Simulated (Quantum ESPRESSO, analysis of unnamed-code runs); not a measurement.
**Vibrations at H_i in MgB2C2 (Pnnm) from displaced atoms (Quantum ESPRESSO)**

The cell holds 61 atoms: 12 Mg, 24 B, 24 C and 1 H. Cell: a = 8.525 Å, b = 8.525 Å, c = 8.298 Å, α = 90.0°, β = 90.0°, γ = 65.6°. It derives from MgB2C2. Nearest the centre at fractional (0.369, 0.816, 0.500): C34 at 0.97 Å, H61 at 1.12 Å, B49 at 1.49 Å, B29 at 1.49 Å, C59 at 2.04 Å, C39 at 2.04 Å, B27 at 2.17 Å, Mg22 at 2.32 Å.

```yaml
method: Quantum ESPRESSO plane-wave DFT, PBEsol, GBRV 1.5 PBEsol potentials; relaxation of all atoms of a defect supercell at fixed charge in a uniform background (and 2 further levels or steps)
program: Quantum ESPRESSO 7.5 and analysis of the unnamed code runs 0.2.0
settings_of_one_run: cutoff 612.256 eV, 153 bands, valence B: 3.0, C: 4.0, H: 1.0, Mg: 10.0 e, potential kinds B: us, C: us, H: us, Mg: us
cost: 25 runs, 30 min in all on 4 MPI ranks of Arm Neoverse V1, shared host (the runs of this entry)
notes: Limits: harmonic modes at zero temperature, one cell at the zone centre, and PBEsol’s own bond lengths, which move frequencies by a few per cent; hydrogen in a bridge or a short hydrogen bond is strongly anharmonic, and modes on the outer displaced atoms depend on the cut.
atoms_displaced: 4
highest_modes: 2455, 1021, 1005, 927 cm⁻¹
highest_mode_lies_on: H61, share 0.93
```

The highest mode lies at 2455 cm⁻¹, with a share of 0.93 on H61. In the relaxed cell the nearest neighbours of H61 are C34 at 1.16 Å, B29 at 1.98 Å and B49 at 1.98 Å.

[Logs are printed without paths, hosts, clocks, repeated set-up lines and the standing remarks that a program may print on its own settings, such as how far it seeks lower states.]

[Hosts, paths, dates, database ids (printed as entryN), source tags and the programs' standing remarks are cut or masked in the printed files.]
